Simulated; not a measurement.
Records of electronic-structure calculations.

```xyz
2
Lattice="0.000 2.588 2.588 2.588 0.000 2.588 2.588 2.588 0.000" Properties=species:S:1:pos:R:3 pbc="T T T" subject="Quasi-harmonic thermodynamics of EuO (Fm-3m)" method="DFT PBE+U, scalar-relativistic, plane waves, PAW" program="unnamed code" settings_of_one_run="cutoff 487.2 eV, 12×12×12 k-mesh, Gaussian occupations, smearing width 0.01 eV, collinear spin, U eff Eu: 6.0 eV, highest temperature 1200 K, 2×2×2 q-mesh, Hubbard terms Eu f U_eff 6 eV, starting moments -7.44 0 μB" cost="6 runs, 56 min in all on 4 threads of Arm Neoverse V2, shared host (the runs of this entry)" notes="The run is spin-polarised, with a total moment of -7.00 μB a cell (absolute 7.19). The program’s warnings: thermal expansion settings. The q-mesh is coarse, and the expansion can converge slowly with it. Between 298.15 and 1100 K the bulk modulus falls by 78 % and the Grüneisen parameter grows; in this range the quasi-harmonic approximation, which lacks anharmonicity at fixed volume, tends to overshoot." settings_of_these_figures="PBE+U, 487.2 eV, k 12×12×12, q 2×2×2" volume_expansion_coefficient_at_298_k="55.59 1e-6/K" c_p_at_298_k="23.89 J/mol-atom/K" entropy_at_298_k="33.57 J/mol-atom/K" isothermal_bulk_modulus_at_298_k="76.78 GPa" grueneisen_parameter_at_298_k="1.960" volume_at_298_k="17.65 Å³/atom" principal_linear_expansion_coefficients_at_298_k="18.53, 18.53, 18.53 1e-6/K"
Eu    0.000    0.000    0.000
O     2.588    2.588    2.588
```

[Logs are printed without paths, hosts, clocks, repeated set-up lines and the standing remarks that a program may print on its own settings, such as how far it seeks lower states.]

[Hosts, paths, dates, database ids (printed as entryN), source tags and the programs' standing remarks are cut or masked in the printed files.]

[A step with changed settings may run another functional than the one named; its input shows which.]
